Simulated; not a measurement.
# The self-interstitial Hf_i (6-fold void) in HfO2 (P2_1/c) at charge +2, part 2 of 2

How does the lattice of HfO2 (P2_1/c) respond to Hf_i (6-fold void) at charge +2, and which states lie at the filling edge? The model is a cell of 96 host atoms with 1 Hf put in.

Plane-wave PAW DFT, r2SCAN; relaxation and single points of a defect supercell at fixed charge in a uniform background.

So far: Set-up; Relaxation, r2SCAN.

## Step 3: Levels and charges at this geometry

Level of this step: plane-wave PAW DFT, r2SCAN; single point of a charged defect supercell on the structure relaxed with r2SCAN; PAW set soft_1.

Defect states can disperse in a cell of this size, so the energy is taken again at a 2×2×2 shifted mesh, on the relaxed structure. This run also reports how far each state near the gap is spread.

The sampling is now a 2×2×2 shifted mesh.

File qp2.point/input.yaml:

```yaml
crystal:
  checkpoint: "../qp2.relax.run"
  host: checkpoint
total_charge: 2
basis:
  ecutwfc: 500
  xc_grid: 2
hamiltonian:
  xc: r2scan
  pseudopotentials: { kind: paw, paw: { folder: soft_1 } }
kpoints:
  mp_grid: { grid: [2, 2, 2], shift: [0.5, 0.5, 0.5] }
scf:
  occupations: { method: fermi_dirac, width: 0.01 }
  max_iter: 80
output:
  forces: true
  eigenvalues: true
  charged_corrections:
    epsilon: [[5.04, 0.0, 0.14], [0.0, 5.07, 0.0], [0.14, 0.0, 4.75]]
    static_epsilon: [[20.65, 0.0, 1.35], [0.0, 18.84, 0.0], [1.35, 0.0, 15.26]]
    defect_position: [0.460359, 0.238119, 0.001468]
  eigenstates: { localisation: true }
  populations: true
  band_densities: [{ bands: [v1, v1] }, { bands: [c1, c1] }]
  write_density: true
  write_potential: true
  volumetric_format: npy
  elf: true
checkpoint:
  read: "../qp2.relax.run"
  write: "../qp2.point.run"
  compress: false
  write_wavefunctions: false
  write_every: 100000
```

Run with:

```bash
dft run input.yaml --threads 5 --pin off --max-ram 37683MiB --backend cuda --events-out ev --progress --plain --runs-dir out
```

Numbers of over 12 decimals in the logs are rounded to 6 here.

The program printed:

```text
[...]
crystal.checkpoint: the structure is that of <dir>, a `relax` run, at its step 8: its result, under r2scan at a charge of 2 e; 97 atoms read, 0 with a starting moment; crystal.structure_sha256 for this input is
[...]
GPU FFT provider: cuFFT
GPU libraries: cuBLAS 13.8.2, cuFFT 12.4.0, cuSOLVER 12.3.4
Crystal: 97 atoms, lattice volume = 1107.655 Å³
Basis set: ecut = 500 eV, 28081 PW (Γ), exchange–correlation on 150×160×160 points (8 copies of the dense FFT grid, shifted against one another)
Bands: 744, of which v1, the nominal top of the filled ones, is band 620 counted from 1 (619 counted from 0)
Symmetry: 1 space group operations
[...]
k-points: 4 of 8 (time reversal used)
[...]
Stability of the state it starts from, as read at its close in the unpolarized treatment: not read negative (Ritz values of 1 − χ₀K, real part plus size of imaginary part, from 1.0 to 1.3, by its mixing steps under no symmetry)
[...]
GPU buffer pool allocated for 480000 grid points (all kernels)
[...]
SCF iter   5: F=-555831.090153 eV  HF=-555831.090153 eV  |F-HF|=1.11e-8  |Δ(HF+E_count)|=   1.32e-8  Δρ=1.45e-6  dr2=1.96e-8  dr2_τ=2.75e-9  ethr=8.06e-12  ⟨swp⟩=10.0  Hψ=26480  notcnv=0
SCF 1 converged in 5 iterations: F = -555831.090153 eV  dr2 = 1.96e-8
[...]
SCF converged after 5 iterations
Free energy (F): -555831.090153 eV
[...]
Internal energy: -555831.090153 eV  (E = F + TS)
E sigma→0 (E₀):  -555831.090153 eV
Fermi energy:    16.671816 eV
[...]
--- Forces (eV/Å), atoms counted from 1 ---
  atom   1  Hf    -0.00066055    -0.00317256    -0.00376791
  atom   2  Hf    -0.00139697     0.00423915    -0.00160516
  atom   3  Hf     0.00287037     0.00030978    -0.01173237
  [... 3 atoms left out ...]
  atom   7  O     -0.00323357    -0.00811628     0.00000066
  [... 2 atoms left out ...]
  atom  10  O      0.00402568     0.00122316     0.00547031
  [... 6 atoms left out ...]
  atom  17  O     -0.01254656     0.00924456     0.00306995
  [... 5 atoms left out ...]
  atom  23  O     -0.00503338    -0.00003114    -0.00149557
  [... 33 atoms left out ...]
  atom  57  O      0.00380422     0.00008340     0.00333152
  [... 3 atoms left out ...]
  atom  61  Hf    -0.00251969    -0.00005652     0.01059419
  [... 3 atoms left out ...]
  atom  65  O      0.00290613     0.00552313    -0.00037720
  [... 6 atoms left out ...]
  atom  72  O     -0.00439872    -0.00489156    -0.00858567
  [... 24 atoms left out ...]
  atom  97  Hf     0.00069850    -0.00030514     0.00051348
  max |Σ_I F_I| component: 8.30e-4 eV/Å
[...]
F Makov-Payne    = n/a  (the rows are of the electrons' constant alone; dft place-levels tells what screens the charge)
[...]
--- Band table (eV) ---
[...]
[... further k-points left out ...]
--- Löwdin populations: 97 sites ---
  site symbol       q [e]
     0     Hf     24.4813
     1     Hf     24.4746
     2     Hf     24.6999
  [... 3 atoms left out ...]
     6      O      6.7177
  [... 2 atoms left out ...]
     9      O      6.6599
  [... 6 atoms left out ...]
    16      O      6.7189
  [... 5 atoms left out ...]
    22      O      6.6548
  [... 33 atoms left out ...]
    56      O      6.6548
  [... 3 atoms left out ...]
    60     Hf     24.6999
  [... 3 atoms left out ...]
    64      O      6.7177
  [... 6 atoms left out ...]
    71      O      6.6599
  [... 24 atoms left out ...]
    96     Hf     25.0321
  spilling = 0.002628 (of n_electrons = 1240.000000)
--- Band densities, each state counted as filled ---
  window                                       electrons  max residual (eV)  cut levels
  bands: [v1, v1]                               2.000000             2.3e-9           0
  bands: [c1, c1]                               2.000000             8.6e-5           0
```

The job ended after 16 s (1 × NVIDIA H100 80GB HBM3 with 5 threads of AMD EPYC 7R13 (Zen 3), shared host; peak memory 4 GiB).

Reading the cycles: dr2 is the Hartree energy of the density residual (eV), the measure of convergence; HF is the Harris–Foulkes estimate of the energy, which meets the free energy F at convergence.

Under r2SCAN at a 2×2×2 shifted mesh the largest force component on this structure is 0.01 eV/Å.

States next to the filling edge at the first k-point, on the run's own zero (eigenstates.tsv). The participation number counts the atoms that a state is spread over, of 97; bands count from 0.

```
spin  band  energy (eV)  occupation  participation  largest share on  share
both   614       12.586        2.00           40.3               O93   0.06
both   615       12.628        2.00           54.1               O81   0.04
both   616       12.674        2.00           35.9                O9   0.04
both   617       12.828        2.00           18.6               O35   0.09
both   618       12.876        2.00           22.2               O45   0.07
both   619       16.003        2.00            6.3              Hf97   0.33
both   620       17.345        0.00           11.9              Hf97   0.24
both   621       17.728        0.00           49.2               Hf3   0.05
both   622       17.897        0.00           65.3              Hf88   0.03
both   623       18.006        0.00           59.7              Hf97   0.04
both   624       18.092        0.00           44.7              Hf62   0.06
```

Under r2SCAN at the first k-point of a 2×2×2 shifted mesh, the highest filled state is spread over 6 of 97 atoms, and the lowest empty one, 1.34 eV above it, is spread over 12 of 97 atoms.

Löwdin populations of the atoms near the centre, and their excess over far atoms of the same element, which can also hold differences between inequivalent host sites (the log counts sites from 0):

```
atom  distance from the centre (Å)  electrons  excess
Hf97                          0.43     25.032   0.557
 O57                          2.02      6.655  -0.031
  O7                          2.04      6.718   0.032
 O23                          2.11      6.655  -0.031
 O10                          2.14      6.660  -0.026
 O72                          2.16      6.660  -0.026
 Hf3                          2.32     24.700   0.225
 O17                          2.80      6.719   0.033
```

Smooth density of the highest filled band in the bc plane at fractional x = 0.460, through the centre, with atoms of O and Hf within 0.45 Å of it.

Values in Å⁻³, 13 rows by 16 columns, each cell a mean:
```
0.01 0.00 0.04 0.10 0.05 0.02 0.00 0.00 0.00 0.00 0.00 0.00 0.00 0.00 0.00 0.01
0.01 0.00 0.00 0.00 0.00 0.00 0.00 0.00 0.00 0.00 0.00 0.00 0.00 0.00 0.00 0.01
0.00 0.00 0.00 0.00 0.00 0.01 0.00 0.00 0.00 0.00 0.00 0.00 0.00 0.00 0.00 0.00
0.00 0.00 0.00 0.00 0.00 0.00 0.00 0.00 0.00 0.00 0.00 0.00 0.00 0.00 0.00 0.00
0.00 0.00 0.00 0.00 0.00 0.00 0.00 0.00 0.00 0.00 0.00 0.00 0.00 0.00 0.00 0.00
0.00 0.00 0.00 0.00 0.00 0.00 0.00 0.00 0.00 0.00 0.00 0.00 0.00 0.00 0.00 0.00
0.00 0.00 0.00 0.00 0.00 0.00 0.00 0.00 0.00 0.00 0.00 0.00 0.00 0.00 0.00 0.00
0.00 0.00 0.00 0.00 0.00 0.00 0.00 0.00 0.00 0.00 0.00 0.00 0.00 0.00 0.00 0.00
0.00 0.00 0.00 0.00 0.00 0.01 0.00 0.00 0.00 0.00 0.00 0.00 0.00 0.00 0.00 0.00
0.00 0.00 0.00 0.00 0.00 0.00 0.00 0.00 0.00 0.00 0.00 0.00 0.00 0.00 0.00 0.00
0.00 0.00 0.00 0.00 0.01 0.00 0.00 0.00 0.00 0.00 0.00 0.00 0.00 0.00 0.00 0.00
0.00 0.00 0.00 0.05 0.13 0.02 0.02 0.03 0.01 0.00 0.00 0.00 0.00 0.00 0.00 0.00
0.00 0.00 0.02 0.08 0.20 0.02 0.00 0.01 0.00 0.00 0.00 0.00 0.00 0.00 0.00 0.00
```
Columns run along b (10.4 Å), rows up along c (10.6 Å). Atoms in or near the plane, at fractional coordinates: O at (0.43, 0.09), O at (0.33, 0.33), O at (0.42, 0.58), O at (0.34, 0.83), O at (0.92, 0.08), O at (0.83, 0.33), O at (0.92, 0.58), O at (0.83, 0.83), Hf at (0.25, 0.00).

Smooth density of the lowest empty band in the bc plane at fractional x = 0.460, through the centre, with atoms of O and Hf within 0.45 Å of it.

Values in units of 1e-2 Å⁻³, 13 rows by 16 columns, each cell a mean:
```
0.0 0.1 1.2 3.0 7.3 5.6 1.0 0.1 0.1 0.0 0.0 0.0 0.0 0.0 0.0 0.0
0.7 0.3 0.3 1.4 0.7 1.8 0.6 0.4 0.3 0.0 0.0 0.0 0.1 0.1 0.0 0.3
0.4 0.2 0.0 0.1 0.4 3.4 0.5 0.7 0.5 0.1 0.0 0.0 0.0 0.2 0.0 0.2
0.1 0.0 0.0 0.0 0.6 0.7 0.1 0.1 0.1 0.1 0.0 0.0 0.0 0.0 0.0 0.0
0.0 0.0 0.0 0.0 0.3 0.2 0.0 0.0 0.0 0.0 0.0 0.0 0.1 0.0 0.0 0.0
0.0 0.0 0.0 0.0 0.0 0.0 0.1 0.1 0.0 0.0 0.0 0.0 0.0 0.0 0.1 0.0
0.0 0.0 0.0 0.0 0.0 0.0 0.0 0.0 0.0 0.0 0.0 0.0 0.0 0.0 0.0 0.0
0.0 0.1 0.0 0.0 0.0 0.0 0.0 0.0 0.0 0.0 0.0 0.0 0.0 0.0 0.0 0.0
0.0 0.0 0.1 0.1 0.1 0.3 0.2 0.1 0.0 0.0 0.0 0.0 0.0 0.1 0.0 0.0
0.0 0.2 0.9 0.8 0.1 0.1 0.0 0.1 0.1 0.0 0.0 0.0 0.0 0.0 0.0 0.0
0.0 0.2 1.5 0.8 0.8 0.6 0.1 0.3 0.1 0.0 0.0 0.0 0.0 0.0 0.0 0.0
0.0 0.0 0.2 2.1 3.6 0.8 1.0 1.1 0.0 0.0 0.0 0.0 0.0 0.1 0.1 0.1
0.0 0.1 0.9 4.3 5.5 2.7 0.4 0.6 0.2 0.0 0.0 0.0 0.0 0.0 0.1 0.0
```
Columns run along b (10.4 Å), rows up along c (10.6 Å). Atoms in or near the plane, at fractional coordinates: O at (0.43, 0.09), O at (0.33, 0.33), O at (0.42, 0.58), O at (0.34, 0.83), O at (0.92, 0.08), O at (0.83, 0.33), O at (0.92, 0.58), O at (0.83, 0.83), Hf at (0.25, 0.00).

Valence density in the bc plane at fractional x = 0.460, through the centre, with atoms of O and Hf within 0.45 Å of it. It is the smooth field of the valence electrons, not physical close to the nuclei.

Ten steps, logarithmic in the rise over the least value, from '_' (0 e/Å³) to '@' (14 e/Å³), each cell a mean:
```
::::::::::==%%@@%%==::......::::::::::____________..::::::
--------::::==++++--::::....::--====--..____....::::..::::
--------::....::==++++==::::::--====--..__..--++++==--::::
::::::....__..--++%%%%**--....::::::..____::++##%%**==::..
____________..--++####**--..______________::==##%%**==..__
____________..::--====--..____________......--==++--::____
______....::::::::::....____________..::::::::::::....____
______::--------::::..::::..______..--====----::....::::..
..__..::--------::::--++++==::..__..--==------::::==++++--
::..__..::::::....::++##%%##==..__....::::::..::--**%%%%++
::..______________::==####**==..______________..--**####++
::....____________..::======::......____________..--====--
::::::::..__________....::::::::::::..____________..::::::
----==--::______..::::::..::----====::..____....::::..::--
----==--::____::==**++==::::::--==--::..__..--++++==--::::
..::::::..__..--**%%%%++--......::::..____::==##%%##==::..
____________..--++####++::..______________::==##%%**==..__
__________....::--====::..____________......--==++==::____
______..::::::....::....____________..::::::::::::....____
____..::------::......::::::..____..--====----::....::....
..__..::------::::::--++**++--..__..::--------::::==++++--
::..__..::::------::==##%%##++::____..::::....::--**%%##++
::..____..--++**++--==**##**==::______________..--**####++
........::++%%@@%%++----==--::......____________..--====--
```
Columns run along b (10.4 Å), rows up along c (10.6 Å). Atoms in or near the plane, at fractional coordinates: O at (0.43, 0.09), O at (0.33, 0.33), O at (0.42, 0.58), O at (0.34, 0.83), O at (0.92, 0.08), O at (0.83, 0.33), O at (0.92, 0.58), O at (0.83, 0.83), Hf at (0.25, 0.00).

From the caveats of place-levels on the r2SCAN run of this state at a 2×2×2 shifted mesh, each cut to its opening words:

- charge +2: it parts from the run at its places by a charge that spreads by about 2.8 Å along one vector (1.7 Å or more is wide), by its potential at epsilon [[5.04, 0, [...]
- charge +2: its displacements don't fall off away from the defect: farther atoms stand 0.034 Å off the host's places

## Step 4: Summary of results

| Item | Value |
| --- | --- |
| charge | +2 |
| total moment | none, the run has no spin polarisation |
| energy gained in the first finished relaxation of this state as set up | 10.69 eV, from the start as set up |
| largest displacement from the places given at the start | 0.42 Å |
| neighbours of Hf97 | O 2.02, O 2.02, O 2.11, O 2.11, O 2.45, O 2.45 Å |
| highest filled state at the first k-point | spread over 6 of 97 atoms |
| lowest empty state at the first k-point | 1.34 eV above it, spread over 12 of 97 atoms |

At charge +2 the cell relaxes by 10.69 eV from its start (a figure that depends in part on that start) in its first finished relaxation; after the last one (r2SCAN) atoms stand up to 0.42 Å from the places given at the start; at the first k-point the highest filled state is spread over 6 of 97 atoms and the lowest empty one lies 1.34 eV above it. place-levels (r2SCAN) holds charge +2 at 0 μB, and puts (+3/+2) at 3.27 eV and (+2/+1) at 3.49 eV above the valence top, with a gap of 4.60 eV. The energy fell by 10.685 eV from the randomly displaced start; against the sites as typed, Hf97 ends farthest off, by 0.42 Å, once the mean shift is taken out. Against a neutral run at the same places, place-levels reads the difference in charge as wide (2.84 Å where it is widest against the cell, wide from 1.75 Å); the carrier so read can be that of either run. Limits: r2SCAN makes the gap too small and tends to spread out bound carriers; spin–orbit coupling, which can matter with heavy atoms, is left out.

[Logs are printed without paths, hosts, clocks, repeated set-up lines and the standing remarks that a program may print on its own settings, such as how far it seeks lower states.]

[Hosts, paths, dates, database ids (printed as entryN), source tags and the programs' standing remarks are cut or masked in the printed files.]

[A defect's name tells the site on which it was built; relaxed atoms can leave that site.]

[For some hosts the program warned that the k-mesh of the response run may be too coarse for force constants and the static dielectric constant; such warnings are not shown here.]
